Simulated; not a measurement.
# SrSnO3 (Pm-3m): a band-gap study from LDA to G0W0 at the band limit, part 3 of 3

Aim: a best estimate of the quasiparticle gap of SrSnO3 (Pm-3m), with each correction and its cost laid out.

Density functionals, hybrids, G0W0, plane waves, PAW. Known limits of the many-body steps: not at the basis limit; no spin-orbit coupling; coarse k mesh.

So far. Step 11 (G0W0@HSE06, 4×4×4 mesh, 516 empty bands, screening to …): Against the run with 4×4×4 mesh, 516 empty bands, screening to 230 eV on LDA, the gap moves by +0.88 eV, while the start moved by +1.90 eV. Step 12 (G0W0@LDA, 4×4×4 mesh, 516 empty bands, screening to 230 …): Against the run with 4×4×4 mesh, 516 empty bands, screening to 230 eV, the gap moves by −0.010 eV.

The database entry behind the starting cell is an old determination (1946), so it need not match the best structure at ambient conditions.

In doubt: masses and optical values from hybrid runs of this build are listed as unsure (steps 11, 14), which bears on the screening that GW takes from such a start.

## (13) G0W0@LDA, 4×4×4 mesh, 765 empty bands, screening to 299 eV, hard PAW files

Level of this step: G0W0 on LDA, plane waves, PAW.

Other atomic data (hard PAW) test the pseudisation: the cutoff goes from 420 to 930 eV and the valence electrons from 42 to 50, which opens shells that were frozen. Bands and screening cutoff change too, so the step is no clean test of the files.

input.yaml

```yaml
crystal:
  lattice:
    - [4.0254, 0.0, 0.0]
    - [0.0, 4.0254, 0.0]
    - [0.0, 0.0, 4.0254]
  atoms:
    - { symbol: Sr, position: [0.5, 0.5, 0.5] }
    - { symbol: Sn, position: [0.0, 0.0, 0.0] }
    - { symbol: O, position: [0.5, 0.0, 0.0] }
    - { symbol: O, position: [0.0, 0.5, 0.0] }
    - { symbol: O, position: [0.0, 0.0, 0.5] }
kpoints:
  mp_grid: { grid: [4, 4, 4] }
hamiltonian:
  xc: lda
  pseudopotentials: { kind: paw, source: dft }
scf:
  occupations: { method: fixed }
gw:
  n_empty_bands: 765
  ecut_chi: 299.0
  qp_bands: [v2, c2]
  qp_kpoints: band_edges
  screening: { model: contour_deformation }
```

Command:

```console
> dft run input.yaml --threads 3 --pin off --max-ram 92160MiB --backend cuda --events-out ev --progress --plain --runs-dir out --devices 1 --max-vram 13GiB  # rebuilt from the run's record
```

Numbers of over 12 decimals in the logs are rounded to 6 here.

The log of the run:

```text
GPUs: using 1 of 1 available (devices: 1).
[...]
GPU FFT provider: cuFFT
GPU libraries: cuBLAS 13.8.2, cuFFT 12.4.0, cuSOLVER 12.3.4
Crystal: 5 atoms, lattice volume = 65.227 Å³
Basis set: ecut = 930 eV, 4169 PW (Γ)
Bands: 30, of which v1, the nominal top of the filled ones, is band 25 counted from 1 (24 counted from 0)
Symmetry: 48 space group operations
[...]
k-points: 10 of 64
[...]
5    27     18.1778    -8.4912    -5.0587   -14.8765  0.8118    19.5327    19.5044  root
[...]
9    24     10.4471   -26.3634     4.2553   -20.9773  0.7538     9.2959     9.3163  root
     9    25     10.4471   -26.3634     4.2553   -20.9773  0.7538     9.2959     9.3163  root
     9    26     15.9997    -8.5149    -4.6247   -14.2255  0.8306    17.0994    17.0855  root
     9    27     15.9997    -8.5149    -4.6247   -14.2255  0.8306    17.0994    17.0855  root
[key lines of the parts left out:]
SCF converged after 8 iterations
Free energy (F): -14695.078948 eV
Fermi energy:    10.447146 eV
```

Wall time 23 s (1 × NVIDIA H100 80GB HBM3 (shared by 6 runs) with 3 threads of AMD EPYC 7R13 (Zen 3), shared host); peak memory 2.8 GiB; 43 s of CPU time.

Numbers from this step:

```
bands summed                                 : 790
RPA ε∞ on this mesh (eigenvalues)            : 4.236, 4.236, 4.236
plane waves in the screening matrix          : 751
G0W0 gap on the mesh                         : 3.668 eV
k of the valence top                         : -0.5, -0.5, -0.5
k of the conduction bottom                   : 0, 0, 0
starting gap on the mesh                     : 1.622 eV
least direct G0W0 gap on the computed points : 4.509 eV
```

Against the run with 4×4×4 mesh, 516 empty bands, screening to 230 eV, the gap moves by +0.18 eV.

## (14) G0W0@PBE0, 4×4×4 mesh, 516 empty bands, screening to 230 eV

This step: G0W0 on PBE0, plane waves, PAW.

input.yaml, as its differences from that of step 13:

```diff
@@ -14,4 +14,3 @@
 hamiltonian:
-  xc: lda
-  pseudopotentials: { kind: paw, source: dft }
+  xc: pbe0
 scf:
@@ -19,4 +18,4 @@
 gw:
-  n_empty_bands: 765
-  ecut_chi: 299.0
+  n_empty_bands: 516
+  ecut_chi: 230.0
   qp_bands: [v2, c2]
```

The log of the run:

```text
GPUs: using 1 of 1 available (devices: 1).
[...]
GPU FFT provider: cuFFT
GPU libraries: cuBLAS 13.8.2, cuFFT 12.4.0, cuSOLVER 12.3.4
Crystal: 5 atoms, lattice volume = 65.227 Å³
Basis set: ecut = 420 eV, 1309 PW (Γ)
Bands: 26, of which v1, the nominal top of the filled ones, is band 21 counted from 1 (20 counted from 0)
Symmetry: 48 space group operations
[...]
k-points: 10 of 64
[...]
3    22     15.6452   -14.2267    -4.1114   -18.6509  0.8476    15.9583    15.9578  root
     3    23     17.4115    -7.1184    -4.1222   -11.5913  0.8665    17.7629    17.7622  root
[...]
9    20      8.3379   -26.4514     3.8298   -22.4883  0.8044     8.2045     8.2046  root
     9    21      8.3379   -26.4514     3.8298   -22.4883  0.8044     8.2045     8.2046  root
     9    22     16.5219    -8.1385    -4.1121   -12.5573  0.8682    16.8290    16.8285  root
     9    23     16.5219    -8.1385    -4.1121   -12.5573  0.8682    16.8290    16.8285  root
[key lines of the parts left out:]
Free energy (F): -11279.694401 eV
Fermi energy:    8.337896 eV
```

Wall time 36 s (1 × NVIDIA H100 80GB HBM3 (shared by 6 runs) with 3 threads); peak memory 1.8 GiB; 45 s of CPU time.

Numbers from this step:

```
bands summed                                 : 537
RPA ε∞ on this mesh (eigenvalues)            : 3.108, 3.108, 3.108
plane waves in the screening matrix          : 485
G0W0 gap on the mesh                         : 4.574 eV
k of the valence top                         : -0.5, -0.5, -0.5
k of the conduction bottom                   : 0, 0, 0
starting gap on the mesh                     : 4.257 eV
least direct G0W0 gap on the computed points : 5.437 eV
```

Against the run with 4×4×4 mesh, 516 empty bands, screening to 230 eV on HSE06, the gap moves by +0.21 eV, while the start moved by +0.73 eV.

## (15) The ladder

Times are wall times on 1 × NVIDIA H100 80GB HBM3 (shared by 6 runs) with 3 threads of AMD EPYC 7R13 (Zen 3), shared host, good to a factor of about two. G0W0 rows are gaps on the mesh, lowered by the amount that the mesh misses the start's edges, a rough step that assumes the same correction there.

```tsv
level	gap (eV)	least direct gap (eV)	time
LDA	1.62	2.49	6.3 s
LDA+SOC	1.63	2.47	5 s
r2SCAN	2.55	3.40	7 s
HSE06	3.52	4.36	10 s
PBE0	4.26	5.10	11 s
G0W0@LDA (84 empty bands)	3.48	-	7.9 s
G0W0@LDA (240 empty bands)	3.45	-	11 s
G0W0@LDA (516 empty bands)	3.49	-	16 s
G0W0@HSE06 (516 empty bands)	4.37	-	42 s
G0W0@LDA (516 empty bands, plasmon pole)	3.48	-	13 s
G0W0@LDA (765 empty bands, hard PAW)	3.67	-	23 s
G0W0@PBE0 (516 empty bands)	4.57	-	36 s
```

## (16) Adding up the best estimate

```tsv
term	eV	running total (eV)
G0W0 on the mesh, top rung	3.487	3.487
to the limit (rungs level)	+0.000	3.487
spin-orbit change, from LDA	+0.002	3.488
```

Changes that are not added in, each against a run with equal bands and cutoff:

```tsv
change	eV
start HSE06	+0.88
plasmon pole in place of full frequency	−0.01
start PBE0	+1.09
```

## (17) Outcome

| Quantity | Value |
| --- | --- |
| LDA gap | 1.62 eV, indirect |
| HSE06 | 3.52 eV |
| PBE0 | 4.26 eV |
| G0W0, top rung on the mesh | 3.49 eV |
| best estimate, G0W0@LDA with spin-orbit change | 3.49 eV |
| GW settings of the top rung | 4×4×4 mesh, 516 empty bands, screening to 230 eV |
| known limits | one-shot GW, static lattice; one k mesh, untested; coarse k mesh |

**Reading.** The best estimate for G0W0@LDA is 3.49 eV, indirect by LDA+SOC, against 1.63 eV at the start (both with spin-orbit coupling). The rungs lie within 0.03 eV of each other (3.482, 3.453 and 3.487 eV), no line can be drawn, and the top one is taken as the limit, which leaves about that much open. On hard PAW files with 790 bands the gap on the mesh is 3.67 eV, against a limit of 3.49 eV on default PAW files, so the softer files leave the limit too low. Of the changes left open the largest, +1.09 eV, comes from starting at PBE0. Among the functionals HSE06 comes nearest: +0.04 eV from the estimate. That ranking leans on the start chosen for G0W0. The RPA ε∞ on the GW mesh averages 4.2 against 4.2 from perturbation theory, which takes a denser mesh of its own and holds the xc response as well. All runs took 3.3 min, 75 % of it in G0W0. The 4×4×4 mesh is coarse for this cell (its supercell is 16 Å along the shortest edge). The RPA ε∞ on it, from the LDA start, is 4.24; such meshes misread the long-range screening, most where the gap is narrow. This is the ideal cubic cell; many perovskites, halides above all, are cubic only on average, and local tilts or off-centring can widen the gap.

[Paths, hosts, dates, memory and timing lines, banners, echoed tables and standing remarks are left out of the program output.]

[Logs are printed without paths, hosts, clocks, repeated set-up lines and the standing remarks that a program may print on its own settings, such as how far it seeks lower states.]

[Runs of the session that timed out or met a known fault of the program may be left out.]

[Cells called generated may have been cut or substituted from an entry of the Crystallography Open Database or the Materials Project.]

[Hosts, paths, dates, database ids (printed as entryN), source tags and the programs' standing remarks are cut or masked in the printed files.]
